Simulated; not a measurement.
# H_i (antibonding, by N) in Be3N2 (P6_3/mmc): charge-transition levels and formation energies, part 2 of 2

Wanted: the transition levels of a hydrogen interstitial in Be3N2 (P6_3/mmc), from a cell of 120 host atoms with 1 H put in.

Place-levels on PBEsol runs: charge-transition levels and formation energies with image-charge correction and potential alignment at the atomic sites.

So far. Step 3 (Levels against the band edges, PBEsol): Under PBEsol the gap is 3.25 eV, (+1/0) 3.35 (outside the gap), (0/−1) 1.21 eV; the steps are inverted, so the lowest state changes at (+1/−1) 2.28 eV.

**4. Effect of the sampling**

The relaxations' own energies give the levels at their sampling, for comparison.

levels.relax_mesh.yaml

```yaml
host:
  run: host.relax.run
  levels_from: { run: edges.relax.run }
states: [qm1.relax.run, q0_M1.relax.run, qp1.relax.run]
chemical_potentials:
  H:
    energy: -15.609288
    dataset: "<sha256 of the dataset>"
```

Run with:

```sh
dft place-levels levels.relax_mesh.yaml -- --threads 4 --pin off --max-ram 7536MiB
```

Numbers of over 12 decimals in the logs are rounded to 6 here.

Output:

```text
(+1/0) 3.361 eV above the valence edge, in the conduction band; not on the lower envelope
[...]
formation energy of charge +1: -0.155 eV with the Fermi level at the valence edge
formation energy of charge 0: +3.206 eV with the Fermi level at the valence edge
formation energy of charge -1: +4.423 eV with the Fermi level at the valence edge
  edges by pbesol of host.levels_from (edges.relax.run), its mesh sampled to repeats of 29.13 Å (the valence edge +0.273 eV and the conduction edge -1.053 eV from those of the host's own run), gap 3.247 eV; the host is sampled to repeats of 13.82 Å
[... the lines on each state left out ...]
```

Run time: 0.18 s. Hardware: 4 threads of Arm Neoverse V1, shared host.

Levels between neighbouring charges, in eV above the valence top:

```
                        gap (eV)  (+1/0)  (0/−1)
one point at (¼, ¼, ¼)      3.25    3.36    1.22
  a 2×2×2 shifted mesh      3.25    3.35    1.21
```

Going from one point at (¼, ¼, ¼) to a 2×2×2 shifted mesh moves the levels that carry no band-filling term by up to 0.01 eV and formation energies against the elements by up to 0.03 eV.

**5. Levels against the band edges, r2SCAN**

r2SCAN on the same structure is run to see how far the result rests on the functional, though not on the errors that semilocal functionals share; the sampling changes too, to one point at (¼, ¼, ¼), so differences hold both changes.

qm1.r2scan/input.yaml

```yaml
crystal:
  checkpoint: "../qm1.relax.run"
  host: checkpoint
total_charge: -1
basis:
  ecutwfc: 500
  xc_grid: 2
hamiltonian:
  xc: r2scan
kpoints:
  mp_grid: { grid: [1, 1, 1], shift: [0.25, 0.25, 0.25] }
scf:
  occupations: { method: fermi_dirac, width: 0.01 }
  max_iter: 100
output:
  forces: true
  eigenvalues: true
  charged_corrections:
    epsilon: [4.54, 4.54, 5.47]
    static_epsilon: [11.71, 11.71, 32.82]
    defect_position: [0.5, 0.7713, 0.75]
  eigenstates: { localisation: true }
  populations: true
  band_densities: [{ bands: [v1, v1] }, { bands: [c1, c1] }]
  write_density: true
  write_potential: true
  volumetric_format: npy
  elf: true
checkpoint:
  write: "../qm1.r2scan.run"
  compress: false
  write_wavefunctions: false
  write_every: 100000
```

It took 46 s on 4 threads; peak memory 2.1 GiB.

levels.r2scan.yaml

```yaml
host:
  run: host.r2scan.run
  levels_from: { run: edges.r2scan.run }
states: [qm1.r2scan.run, q0_M1.r2scan.run, qp1.r2scan.run]
geometry_from:
  qm1.r2scan.run: qm1.relax.run
  q0_M1.r2scan.run: q0_M1.relax.run
  qp1.r2scan.run: qp1.relax.run
  host.r2scan.run: host.relax.run
chemical_potentials:
  H:
    energy: -15.945667
    dataset: "<sha256 of the dataset>"
```

Run with:

```sh
dft place-levels levels.r2scan.yaml -- --threads 4 --pin off --max-ram 7536MiB
```

Output:

```text
[...]
formation energy of charge +1: -0.043 eV with the Fermi level at the valence edge
formation energy of charge 0: +3.610 eV with the Fermi level at the valence edge
formation energy of charge -1: +4.988 eV with the Fermi level at the valence edge
  edges by r2scan of host.levels_from (edges.r2scan.run), its mesh sampled to repeats of 29.13 Å (the valence edge +0.275 eV and the conduction edge -1.072 eV from those of the host's own run), gap 4.026 eV; the host is sampled to repeats of 13.82 Å
[... the lines on each state left out ...]
```

It took 0.31 s on 4 threads.

Under r2SCAN the gap is 4.03 eV, (+1/0) 3.65, (0/−1) 1.38 eV; the steps are inverted, so the lowest state changes at (+1/−1) 2.52 eV.

**6. A changed set-up**

The levels are placed again with one choice changed, to see how much they rest on it.

levels.try1.yaml is levels.point.yaml with these lines changed:

```diff
-epsilon: [4.54, 4.54, 5.47]
-static_epsilon: [11.71, 11.71, 32.82]
+epsilon: 500.0
+static_epsilon: 500.0
```

Run with:

```sh
dft place-levels levels.try1.yaml -- --threads 4 --pin off --max-ram 7536MiB
```

Output:

```text
(+1/0) 3.429 eV above the valence edge, in the conduction band; not on the lower envelope
[...]
formation energy of charge +1: -0.240 eV with the Fermi level at the valence edge
formation energy of charge 0: +3.189 eV with the Fermi level at the valence edge
formation energy of charge -1: +4.319 eV with the Fermi level at the valence edge
vertical -1 to 0: no energy, since no alignment is typed
vertical +1 to 0: no energy, since no alignment is typed
[...]
[... the lines on each state left out ...]
```

It took 0.47 s on 4 threads of Arm Neoverse V1, shared host.

The change: a very large dielectric constant, which removes the point-charge term and changes the alignment.

Levels in eV above the valence top; the changed ones are not the defect's:

```
           gap (eV)  (+1/0)  (0/−1)
  changed      3.25    3.43    1.13
as set up      3.25    3.35    1.21
```

The largest shift is 0.08 eV.

**7. The ladder**

Levels between neighbouring charges, in eV above each run's own valence top:

```
                                        gap (eV)  (+1/0)  (0/−1)  CPU time a state at this stage (restarts are quicker than cold starts)
            PBEsol, 2×2×2 shifted mesh      3.25    3.35    1.21                                                                  10 min
r2SCAN on PBEsol structures, (¼, ¼, ¼)      4.03    3.65    1.38                                                                   5 min
```

**8. Summary of results**

| Quantity | Value |
| --- | --- |
| gap of the host | 3.25 eV (PBEsol) |
| level (plus 1/0) | 3.35 eV above the valence top, past the conduction bottom, not a change between lowest states |
| level (0/minus 1) | 1.21 eV above the valence top, not a change between lowest states |
| level (plus 1/minus 1) | 2.28 eV above the valence top |
| lowest of the charges placed, just above the valence top (0.02 eV) | +1 |
| lowest of the charges placed, just below the conduction bottom (0.02 eV) | −1 |
| lowest formation energy at mid-gap of the charges run, Be-rich | 1.47 eV |
| lowest formation energy at mid-gap of the charges run, N-rich | 1.47 eV |

Of the charges placed (−1, 0 and +1), the lowest changes at 2.28 eV (+1/−1) above the valence top, in a gap of 3.25 eV. (+1/−1) passes over charge 0, which lies 1.07 eV above the two there; a lower structure or spin state of it, if missed, would change that. Charges above +1 and below −1 were not placed, so these runs say nothing of levels that involve them. States placed: +1 at 0 μB; 0 at 1 μB; −1 at 0 μB. Other spin states or structures, where not listed, weren't placed. At charge −1 and 0 the atom put in ends up to 1.3 Å from its starting place, so the name tells the start alone and the levels can join different sites. H is taken at its element; compounds, which aren't counted here, bound the chemical potentials and would shift these formation energies. Going from one point at (¼, ¼, ¼) to a 2×2×2 shifted mesh moves the levels that carry no band-filling term by up to 0.01 eV and formation energies against the elements by up to 0.03 eV. Keep in mind: PBEsol makes the gap too small and tends to spread out bound carriers; where a gas molecule sets a chemical potential or the host's formation energy, its binding is uncorrected.

[Logs are printed without paths, hosts, clocks, repeated set-up lines and the standing remarks that a program may print on its own settings, such as how far it seeks lower states.]

[Hosts, paths, dates, database ids (printed as entryN), source tags and the programs' standing remarks are cut or masked in the printed files.]

[Where a table of states has a column of steps, it counts the stored structures, which are thinned; the runs took as many ionic steps or more.]

[A defect's name tells the site on which it was built; relaxed atoms can leave that site.]

[For some hosts the program warned that the k-mesh of the response run may be too coarse for force constants and the static dielectric constant; such warnings are not shown here.]
